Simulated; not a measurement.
# Charge state +1 of Sb_S in ZnS (F-43m), part 2 of 2

Aim: the structure, spin and electronic states of Sb_S in ZnS (F-43m) with charge +1. The model is a cell of 54 host atoms with 1 S taken out and 1 Sb put in.

Plane-wave PAW DFT, r2SCAN; relaxation and single points of a defect supercell at fixed charge in a uniform background.

So far: The structure; Relaxing the atoms, r2SCAN.

## Step 3: Levels and charges at this geometry

Level of this step: plane-wave PAW DFT, r2SCAN; single point of a charged defect supercell on the structure relaxed with r2SCAN; PAW set soft_1.

The relaxed structure is kept and the sampling changed to a 2×2×2 shifted mesh. This run also reports how far each state near the gap is spread, and the spin density at the nuclei.

The sampling is now a 2×2×2 shifted mesh.

The input, qp1_M2.point/input.yaml:

```yaml
crystal:
  checkpoint: "../qp1_M2.relax.run"
  host: checkpoint
total_charge: 1
basis:
  ecutwfc: 500
  xc_grid: 2
hamiltonian:
  xc: r2scan
  pseudopotentials: { kind: paw, paw: { folder: soft_1 } }
kpoints:
  mp_grid: { grid: [2, 2, 2], shift: [0.5, 0.5, 0.5] }
magnetization:
  spin_polarized: true
  initial_magnetization: 2
  spin_locking: { lock_magnetization: hard }
scf:
  occupations: { method: fermi_dirac, width: 0.01 }
  max_iter: 60
output:
  forces: true
  eigenvalues: true
  charged_corrections:
    epsilon: 6.09
    static_epsilon: 9.21
    defect_position: [0.25, 0.583333, 0.583333]
  eigenstates: { localisation: true }
  populations: true
  efg: {}
checkpoint:
  read: "../qp1_M2.relax.run"
  write: "../qp1_M2.point.run"
  compress: false
  write_wavefunctions: false
  write_every: 100000
```

The run is started by

```sh
$ dft run input.yaml --threads 4 --pin off --max-ram 15073MiB --backend cpu --events-out ev --progress --plain --runs-dir out
```

Numbers of over 12 decimals in the logs are rounded to 6 here.

Log:

```text
[...]
crystal.checkpoint: the structure is that of <dir>, a `relax` run, at its step 7: its result, under r2scan at a charge of 1 e; 54 atoms read, 0 with a starting moment; crystal.structure_sha256 for this input is
Sb: output.efg is read without spin–orbit coupling, which moves field gradients at and beside such atoms by some per cent and up to a factor of two; PAW files take it under magnetization.noncollinear and magnetization.spin_orbit
[...]
Crystal: 54 atoms, lattice volume = 1057.178 Å³
Basis set: ecut = 500 eV, 26813 PW (Γ), exchange–correlation on 180×180×180 points (8 copies of the dense FFT grid, shifted against one another)
Bands: 302, of which v1, the nominal top of the filled ones, is band 247 counted from 1 (246 counted from 0)
Symmetry: 1 space group operations
[...]
k-points: 4 of 8 (time reversal used)
[...]
Stability of the state it starts from, as read at its close in the collinear treatment: not read, because the mixer in use, unlike msr1, does not test its closes by its own steps (another_mixer); its run was given moments
Starting moments: Σ|m| = 2 μB on 54 of 54 sites; this step starts from the density that it was given
[...]
SCF iter  16: F=-119899.309944 eV  HF=-119899.309944 eV  |F-HF|=6.11e-10  |Δ(HF+E_count)|=   4.37e-9  Δρ=3.02e-7 (↑2.40e-7 ↓3.02e-7)  dr2=3.62e-9  dr2_τ=1.69e-11  dr2_m=1.01e-10  M=2.000 μB ∫|m|=2.141 μB  ethr=1.80e-12  ⟨swp⟩=4.0  Hψ=8128  notcnv=0
SCF 1 converged in 16 iterations: F = -119899.309944 eV  dr2 = 3.62e-9
[...]
this state was not tested for a lower state beside it, because the mixer in use, unlike msr1, does not test its closes by its own steps (another_mixer; see scf.mixing.algorithm and scf.lower_state_search)
SCF converged after 16 iterations
Magnetization: 2.0000 μB (248.0000 up, 246.0000 down)
Absolute magnetization: 2.1508 μB (∫|ρ↑−ρ↓|, with the PAW one-centre terms)
[...]
Per-site moments (μB) at R_I (Å): [(2.9416218483899383e-5, 0.957262), (0.0018724, 0.956011), (5.185146691029204e-5, 0.952025), [... 51 left out ...]
Free energy (F): -119899.309944 eV
[...]
Internal energy: -119899.309942 eV  (E = F + TS)
E sigma→0 (E₀):  -119899.309943 eV
Entropy (-TS):   -0.000002 eV (-0.000 meV/atom)
Fermi energy:    6.218740 (↑ 7.490212, ↓ 6.218739) eV
[...]
--- Forces (eV/Å), atoms counted from 1 ---
  atom   1  Zn     0.03628657     0.02214120     0.02210709
  atom   2  S     -0.01138128    -0.02081279    -0.01897495
  [... 3 atoms left out ...]
  atom   6  S     -0.02064923    -0.04373283    -0.01765296
  [... 3 atoms left out ...]
  atom  10  Sb    -0.10727119    -0.10687222    -0.11591116
  [... 3 atoms left out ...]
  atom  14  S     -0.02245977    -0.01838861    -0.04579701
  [... 2 atoms left out ...]
  atom  17  Zn     0.10465470     0.02520731     0.02464296
  [... 4 atoms left out ...]
  atom  22  S     -0.01777349    -0.04602338    -0.02479427
  [... 6 atoms left out ...]
  atom  29  Zn     0.02555149     0.10286731     0.02535172
  [... 3 atoms left out ...]
  atom  33  Zn     0.02221985     0.01978266     0.10448391
  [... 1 atom left out ...]
  atom  35  Zn     0.10665239     0.10636114     0.11777219
  [... 12 atoms left out ...]
  atom  48  S     -0.04400935    -0.02330734    -0.02041109
  [... 3 atoms left out ...]
  atom  52  S     -0.04622342    -0.01773905    -0.02407417
  [... 2 atoms left out ...]
  max |Σ_I F_I| component: 1.17e-3 eV/Å
--- PAW observables at the nuclei: V_zz in 10²¹ V/m², potentials from the cell's mean, atoms counted from 1 ---
  [... 10 lines on atoms farther from the defect left out ...]
  atom   6  S  V_zz =    -1.326899   η = 0.9030   by run symmetry: allowed
            electrostatic potential = -1632.780026 V   contact ρ = 19866.175866 e/Å³   contact ρ_s (e/Å³): all electrons +0.326827, valence +0.308142
  [... 6 lines on atoms farther from the defect left out ...]
  atom  10  Sb V_zz =   -44.102016   η = 0.0023   by run symmetry: allowed
[...]
atom  14  S  V_zz =    -1.340357   η = 0.9195   by run symmetry: allowed
[...]
atom  17  Zn V_zz =    +6.634818   η = 0.3326   by run symmetry: allowed
[...]
atom  22  S  V_zz =    -1.327625   η = 0.9191   by run symmetry: allowed
[...]
atom  29  Zn V_zz =    +6.632808   η = 0.3320   by run symmetry: allowed
[...]
atom  33  Zn V_zz =    +6.812081   η = 0.2985   by run symmetry: allowed
[...]
atom  35  Zn V_zz =    -0.362555   η = 0.1581   by run symmetry: allowed
[...]
atom  48  S  V_zz =    -1.325781   η = 0.9010   by run symmetry: allowed
[...]
atom  52  S  V_zz =    -1.323481   η = 0.9206   by run symmetry: allowed
[...]
--- Charged-cell corrections in eV (Makov–Payne, q = +1.000 e, ε = 6.090 of the electrons, 9.210 with the ions) ---
[...]
E_corr1          = +0.335193  (monopole, q²α_M/2εL)
  F Makov-Payne    = n/a  (the rows are of the electrons' constant alone; dft place-levels tells what screens the charge)
[...]
--- Band table (eV; the first three rows and the last of 8) ---
[...]
[... further k-points left out ...]
--- Löwdin populations: 54 sites ---
  site symbol       q [e]    m [muB]
     0     Zn     10.6709     0.0000
     1      S      7.1248     0.0024
  [... 3 atoms left out ...]
     5      S      7.0941     0.0691
  [... 3 atoms left out ...]
     9     Sb     15.7569     1.2718
  [... 3 atoms left out ...]
    13      S      7.0939     0.0692
  [... 2 atoms left out ...]
    16     Zn     10.6926     0.0064
  [... 4 atoms left out ...]
    21      S      7.0939     0.0693
  [... 6 atoms left out ...]
    28     Zn     10.6926     0.0064
  [... 3 atoms left out ...]
    32     Zn     10.6926     0.0065
  [... 1 atom left out ...]
    34     Zn     10.6894    -0.0026
  [... 12 atoms left out ...]
    47      S      7.0941     0.0691
  [... 3 atoms left out ...]
    51      S      7.0940     0.0693
  [... 2 atoms left out ...]
  spilling = 0.010410 (of n_electrons = 494.000000)
```

The job ended after 8.1 min (4 threads of Arm Neoverse V2, shared host; peak memory 8.3 GiB).

Under r2SCAN at a 2×2×2 shifted mesh the largest force component on this structure is 0.12 eV/Å, so it isn't at rest in these settings.

States next to the filling edge at the first k-point, on the run's own zero (eigenstates.tsv). The participation number counts the atoms that a state is spread over, of 54; bands count from 0.

```csv
spin,band,energy (eV),occupation,participation,largest share on,share
down,240,5.175,1.00,36.0,S38,0.05
down,241,5.241,1.00,38.1,S38,0.05
down,242,5.241,1.00,38.1,S38,0.05
down,243,5.617,1.00,34.1,S32,0.05
down,244,5.617,1.00,34.1,S24,0.05
down,245,6.059,1.00,6.1,Sb10,0.35
down,246,6.809,0.00,5.4,Sb10,0.38
down,247,6.810,0.00,5.4,Sb10,0.39
down,248,8.980,0.00,52.2,Zn39,0.02
down,249,9.680,0.00,48.5,Zn35,0.03
down,250,9.809,0.00,46.6,Zn3,0.04
up,242,5.204,1.00,37.3,S20,0.05
up,243,5.536,1.00,31.5,Sb10,0.07
up,244,5.536,1.00,31.5,Sb10,0.07
up,245,5.807,1.00,6.7,Sb10,0.33
up,246,6.013,1.00,10.2,Sb10,0.26
up,247,6.013,1.00,10.1,Sb10,0.26
up,248,8.961,0.00,52.3,Zn3,0.02
up,249,9.668,0.00,48.6,Zn35,0.04
up,250,9.790,0.00,46.8,Zn3,0.04
up,251,9.909,0.00,41.4,Zn33,0.07
up,252,9.911,0.00,41.7,Zn29,0.05
```

Under r2SCAN at the first k-point of a 2×2×2 shifted mesh, the highest filled state is spin down, spread over 6 of 54 atoms, and the lowest empty one, 0.75 eV above it, is spin down, spread over 5 of 54 atoms.

Löwdin populations of the atoms near the centre, and their excess over far atoms of the same element, which can also hold differences between inequivalent host sites (the log counts sites from 0):

```csv
atom,distance from the centre (Å),electrons,excess
Sb10,0.04,15.757,-
Zn35,2.55,10.689,0.019
Zn17,2.64,10.693,0.022
Zn29,2.64,10.693,0.022
Zn33,2.64,10.693,0.022
S52,3.82,7.094,-0.030
S48,3.82,7.094,-0.030
S14,3.82,7.094,-0.030
```

The largest moments in the atoms' spheres: Sb10 0.36, S22 0.05, S52 0.05, S26 0.05, S14 0.05, S48 0.05 μB.

Isotropic hyperfine couplings from the contact spin densities (Fermi contact term with core polarisation, no dipolar part), the largest:

| atom | isotope | distance from the centre (Å) | contact spin density (e/Å³) | A (MHz) |
| --- | --- | --- | --- | --- |
| Sb10 | 121Sb | 0.04 | -1.64 | -130.4 |
| Zn35 | 67Zn | 2.55 | -0.819 | -17.0 |
| S22 | 33S | 3.83 | 0.328 | 8.4 |
| S52 | 33S | 3.82 | 0.328 | 8.3 |
| S6 | 33S | 3.82 | 0.327 | 8.3 |
| S14 | 33S | 3.82 | 0.327 | 8.3 |
| S48 | 33S | 3.82 | 0.326 | 8.3 |
| S26 | 33S | 3.83 | 0.326 | 8.3 |
| Zn33 | 67Zn | 2.64 | -0.222 | -4.6 |
| Zn29 | 67Zn | 2.64 | -0.220 | -4.6 |

From the caveats of place-levels on the r2SCAN run of this state at a 2×2×2 shifted mesh, each cut to its opening words:

- charge +1 (2 μB): its alignment with the host at atomic sites is doubtful: the mean over the far sites moves by -0.0724 eV from their farther parts to their nearer, more than [...]
- charge +1 (2 μB): flagged: stability check not made

## Step 4: Results

```json
{"charge": "+1", "total moment": "2.00 μB, locked in the input", "energy gained in the first finished relaxation of this state as set up": "1.92 eV, from the randomly displaced start", "largest displacement from the ideal sites": "0.31 Å", "neighbours of Sb10": "Zn 2.51, Zn 2.65, Zn 2.65, Zn 2.66, S 3.82, S 3.82, S 3.82, S 3.82, S 3.82, S 3.83, S 3.84, S 3.84, S 3.85 Å", "correction by place-levels, image charge and alignment (r2SCAN)": "0.35 eV", "move of Sb10 off its site": "0.04 Å", "highest filled state at the first k-point": "spin down, spread over 6 of 54 atoms", "lowest empty state at the first k-point": "0.75 eV above it, spin down, spread over 5 of 54 atoms", "largest contact hyperfine coupling": "-130 MHz (121Sb, Sb10)"}
```

**Reading.** At charge +1 the cell relaxes by 1.92 eV from its start (a figure that depends in part on that start) in its first finished relaxation; after the last one (r2SCAN) atoms stand up to 0.31 Å from the ideal sites; at the first k-point the highest filled state is spread over 6 of 54 atoms and the lowest empty one lies 0.75 eV above it. place-levels (r2SCAN) holds charge +1 at 2 μB (lowest) and 0 μB (0.20 eV over the lowest), and puts (+1/0) at 0.47 eV above the valence top, with a gap of 2.70 eV. The energy fell by 1.925 eV from the randomly displaced start; against the sites as typed, Zn33 ends farthest off, by 0.31 Å, once the mean shift is taken out. Against a neutral run at the same places, place-levels reads the difference in charge as narrow (1.06 Å where it is widest against the cell, wide from 1.62 Å); the carrier so read can be that of either run. Keep in mind: r2SCAN makes the gap too small and tends to spread out bound carriers; spin–orbit coupling, which can matter with heavy atoms, is left out; force components of up to 0.12 eV/Å remain in a run at the final settings.

[Logs are printed without paths, hosts, clocks, repeated set-up lines and the standing remarks that a program may print on its own settings, such as how far it seeks lower states.]

[Hosts, paths, dates, database ids (printed as entryN), source tags and the programs' standing remarks are cut or masked in the printed files.]

[A defect's name tells the site on which it was built; relaxed atoms can leave that site.]

[For some hosts the program warned that the k-mesh of the response run may be too coarse for force constants and the static dielectric constant; such warnings are not shown here.]
